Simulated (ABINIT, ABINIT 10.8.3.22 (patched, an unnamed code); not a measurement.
**MgS (F-43m): bands and cutoff in G0W0 with ABINIT**

Wanted: a converged G0W0 gap of MgS (F-43m), or an estimate of the limit.

Main program and level: ABINIT 10.8.3.22 (patched build); LDA and many-body steps on it, plane waves.

Report form: the programs' logs are mostly left out.

**1. The starting structure**

It takes space group F-43m (No. 216, cubic). The conventional cell has a = 5.666 Å, b = 5.666 Å, c = 5.666 Å, α = 90.00°, β = 90.00°, γ = 90.00°. Nearest to Mg lie 4 S at 2.45 Å. S has 4 Mg at 2.45 Å nearest. Farther neighbours and most contacts between anions are not listed.

The cell and positions are those that the Materials Project relaxed with its own functionals (PBE, PBE+U or r2SCAN), kept fixed. This is not the form that MgS usually takes at ambient conditions.

**2. Empty states on the mesh, 4×4×4 mesh, 89 bands**

This step: ABINIT 10.8.3.22 (patched build); DFT, LDA, plane waves, norm-conserving pseudopotentials.

The sums over transitions need many empty states on a uniform mesh; this step solves for them.

Input file run.abi:

```
acell 3*1.0 Angstrom
rprim 
  -0.000000000000 2.833120046800 2.833120046800
  2.833120046800 -0.000000000000 2.833120046800
  2.833120046800 2.833120046800 -0.000000000000
ntypat 2
znucl 12 16
natom 2
typat 1 2
xred 
  0.000000000000 0.000000000000 0.000000000000
  0.750000000000 0.750000000000 0.750000000000
pp_dirpath "pseudos"
pseudos "Mg.upf, S.upf"
ecut 38
ngkpt 4 4 4
nshiftk 1
shiftk 0 0 0
kptopt 1
chksymbreak 0
iscf -2
irdden 1
istwfk *1
nband 89
nbdbuf 8
tolwfr 1e-09
nstep 60
prtvol 0
indata_prefix "in"
outdata_prefix "out"
tmpdata_prefix "tmp"
```

On the command line:

```console
$ abinit run.abi > log
```

Elapsed: 55 s, on 1 MPI rank of Arm Neoverse V1, shared host; peak memory 0.1 GiB.

Numbers from this step:

- gap: 3.165 eV
- k of the valence top: 0, 0, 0
- k of the conduction bottom: 0, 0, 0
- least direct gap: 3.165 eV
- k points computed: 8
- lowest point of the top converged band, above the valence top: 71.2669 eV

On this mesh the gap is 3.165 eV.

The density comes from a self-consistent run that is not shown.

**3. Screening, 4×4×4 mesh, 17 bands, screening to 62.6 eV**

The RPA dielectric matrix is built and inverted for each q.

This step: RPA screening on LDA, plane waves, norm-conserving pseudopotentials.

Edit run.abi of step 2 so:

```diff
@@ -20,10 +20,11 @@
 chksymbreak 0
-iscf -2
-irdden 1
 istwfk *1
-nband 89
-nbdbuf 8
-tolwfr 1e-09
-nstep 60
-prtvol 0
+occopt 1
+irdwfk 1
+optdriver 3
+nband 17
+ecuteps 2.3
+inclvkb 2
+awtr 1
+symchi 1
 indata_prefix "in"
```

On the command line:

```console
$ abinit run.abi > log
```

The job ended after 4.7 s (1 MPI rank; peak memory 0.16 GiB).

This step gave:

```yaml
eps_infinity_with_local_fields_on_this_mesh_along_the_program_s_q_direction: 4.337
the_same_without_local_fields: 5.112
plasma_frequency: 22.02 eV
plane_waves_in_the_screening_matrix: 59
```

Local fields lower ε∞ by 15 %. On a Γ-centred mesh this coarse the value itself is usually too large, while a short band sum pulls it down.

**4. 17 bands, 62.6 eV**

The self-energy is evaluated for the states that the input lists, and the levels follow from it, in one-shot runs by the linearised quasiparticle equation.

This step: G0W0 on LDA, plane waves, norm-conserving pseudopotentials.

Edit run.abi of step 3 so:

```diff
@@ -23,8 +23,15 @@
 irdwfk 1
-optdriver 3
+optdriver 4
 nband 17
+gwcalctyp 0
+ecutsigx 38
+symsigma 1
+nkptgw 1
+kptgw 
+  0.0000000000 0.0000000000 0.0000000000
+bdgw 
+  6 12
 ecuteps 2.3
-inclvkb 2
-awtr 1
-symchi 1
+irdscr 1
+ppmodel 1
 indata_prefix "in"
```

On the command line:

```console
$ abinit run.abi > log
```

Elapsed: 2.7 s, on 1 MPI rank; peak memory 0.21 GiB.

Numbers from this step:

| Property | Result |
| --- | --- |
| G0W0 gap on the points computed | 4.894 eV |
| starting gap on the mesh | 3.165 eV |
| k of the valence top | 0, 0, 0 |
| k of the conduction bottom | 0, 0, 0 |
| Z at the valence top | 0.788 |
| Z at the conduction bottom | 0.827 |
| least direct G0W0 gap on the computed points | 4.894 eV |

The gap on the mesh goes from 3.17 eV to 4.89 eV, a correction of +1.73 eV.

**5. Screening, 4×4×4 mesh, 38 bands, screening to 114.3 eV**

This step: RPA screening on LDA, plane waves, norm-conserving pseudopotentials.

Edit run.abi of step 4 so:

```diff
@@ -23,15 +23,8 @@
 irdwfk 1
-optdriver 4
-nband 17
-gwcalctyp 0
-ecutsigx 38
-symsigma 1
-nkptgw 1
-kptgw 
-  0.0000000000 0.0000000000 0.0000000000
-bdgw 
-  6 12
-ecuteps 2.3
-irdscr 1
-ppmodel 1
+optdriver 3
+nband 38
+ecuteps 4.2
+inclvkb 2
+awtr 1
+symchi 1
 indata_prefix "in"
```

On the command line:

```console
$ abinit run.abi > log
```

The job ended after 16 s (1 MPI rank; peak memory 0.18 GiB).

Numbers from this step:

```
ε∞ with local fields, on this mesh, along the program's q direction : 4.366
the same without local fields                                       : 5.145
plasma frequency                                                    : 22.02 eV
plane waves in the screening matrix                                 : 137
```

**6. 38 bands, 114.3 eV**

This step: G0W0 on LDA, plane waves, norm-conserving pseudopotentials.

Edit run.abi of step 5 so:

```diff
@@ -23,8 +23,15 @@
 irdwfk 1
-optdriver 3
+optdriver 4
 nband 38
+gwcalctyp 0
+ecutsigx 38
+symsigma 1
+nkptgw 1
+kptgw 
+  0.0000000000 0.0000000000 0.0000000000
+bdgw 
+  6 12
 ecuteps 4.2
-inclvkb 2
-awtr 1
-symchi 1
+irdscr 1
+ppmodel 1
 indata_prefix "in"
```

On the command line:

```console
$ abinit run.abi > log
```

Run time: 4.7 s. Hardware: 1 MPI rank; peak memory 0.22 GiB.

Numbers from this step:

* G0W0 gap on the points computed: 4.926 eV
* starting gap on the mesh: 3.165 eV
* k of the valence top: 0, 0, 0
* k of the conduction bottom: 0, 0, 0
* Z at the valence top: 0.78
* Z at the conduction bottom: 0.817
* least direct G0W0 gap on the computed points: 4.926 eV

Against G0W0 in ABINIT (4×4×4 mesh, 17 bands, screening to 62.6 eV, Godby-Needs plasmon pole), the gap moves by +0.032 eV.

**7. Screening, 4×4×4 mesh, 81 bands, screening to 176.9 eV**

This step: RPA screening on LDA, plane waves, norm-conserving pseudopotentials.

Edit run.abi of step 6 so:

```diff
@@ -23,15 +23,8 @@
 irdwfk 1
-optdriver 4
-nband 38
-gwcalctyp 0
-ecutsigx 38
-symsigma 1
-nkptgw 1
-kptgw 
-  0.0000000000 0.0000000000 0.0000000000
-bdgw 
-  6 12
-ecuteps 4.2
-irdscr 1
-ppmodel 1
+optdriver 3
+nband 81
+ecuteps 6.5
+inclvkb 2
+awtr 1
+symchi 1
 indata_prefix "in"
```

On the command line:

```console
$ abinit run.abi > log
```

It took 59 s on 1 MPI rank; peak memory 0.37 GiB.

Numbers from this step:

| Item | Value |
| --- | --- |
| ε∞ with local fields, on this mesh, along the program's q direction | 4.380 |
| the same without local fields | 5.154 |
| plasma frequency | 22.02 eV |
| plane waves in the screening matrix | 259 |

**8. 81 bands, 176.9 eV**

This step: G0W0 on LDA, plane waves, norm-conserving pseudopotentials.

Edit run.abi of step 7 so:

```diff
@@ -23,8 +23,15 @@
 irdwfk 1
-optdriver 3
+optdriver 4
 nband 81
+gwcalctyp 0
+ecutsigx 38
+symsigma 1
+nkptgw 1
+kptgw 
+  0.0000000000 0.0000000000 0.0000000000
+bdgw 
+  6 12
 ecuteps 6.5
-inclvkb 2
-awtr 1
-symchi 1
+irdscr 1
+ppmodel 1
 indata_prefix "in"
```

On the command line:

```console
$ abinit run.abi > log
```

Elapsed: 18 s, on 1 MPI rank; peak memory 0.4 GiB.

Numbers from this step:

| Property | Result |
| --- | --- |
| G0W0 gap on the points computed | 5.002 eV |
| starting gap on the mesh | 3.165 eV |
| k of the valence top | 0, 0, 0 |
| k of the conduction bottom | 0, 0, 0 |
| least direct G0W0 gap on the computed points | 5.002 eV |

Against G0W0 in ABINIT (4×4×4 mesh, 38 bands, screening to 114.3 eV, Godby-Needs plasmon pole), the gap moves by +0.076 eV.

**9. The runs together**

Times are wall times on 1 MPI rank of Arm Neoverse V1, shared host, good to a factor of about two. A run's time includes the screening step that it read.

```
               run   mesh  bands  screening cutoff (eV)  DFT gap (eV)  gap on the mesh (eV)  direct (eV)  ε∞ used   time
 17 bands, 62.6 eV  4×4×4     17                   62.6         3.165                 4.894        4.894     4.34  7.4 s
38 bands, 114.3 eV  4×4×4     38                  114.3         3.165                 4.926        4.926     4.37   20 s
81 bands, 176.9 eV  4×4×4     81                  176.9         3.165                 5.002        5.002     4.38   76 s
```

**10. Outcome**

```
17 bands, 62.6 eV  : 4.894 eV
38 bands, 114.3 eV : 4.926 eV
81 bands, 176.9 eV : 5.002 eV
known limits       : not at the basis limit; coarse k mesh
```

What this shows: From the first rung to the last the gap moves by +0.11 eV for 10 times the time. The steps are not yet shrinking, so no limit is drawn. In the G0W0 runs levels were corrected at 1 k point alone, so a gap called «on the mesh» is the least over those, and an edge elsewhere would be missed. The 4×4×4 mesh is coarse for this cell, which bears on the long-range parts of exchange and screening.

[Paths, hosts, dates, memory and timing lines, banners, echoed tables and standing remarks are left out of the program output.]

[Logs are printed without paths, hosts, clocks, repeated set-up lines and the standing remarks that a program may print on its own settings, such as how far it seeks lower states.]

[Runs of the session that timed out or met a known fault of the program may be left out.]

[Hosts, paths, dates, database ids (printed as entryN), source tags and the programs' standing remarks are cut or masked in the printed files.]

[G0W0 gaps are taken among the corrected bands and points alone; a level outside them can change the order at an edge.]

[Where the unnamed code stands beside ABINIT at settings called matched, ABINIT's density can come from a denser mesh and the files from another edition; pairs whose starting gaps differed by over 0.03 eV were left out, so agreement reads better than it is.]
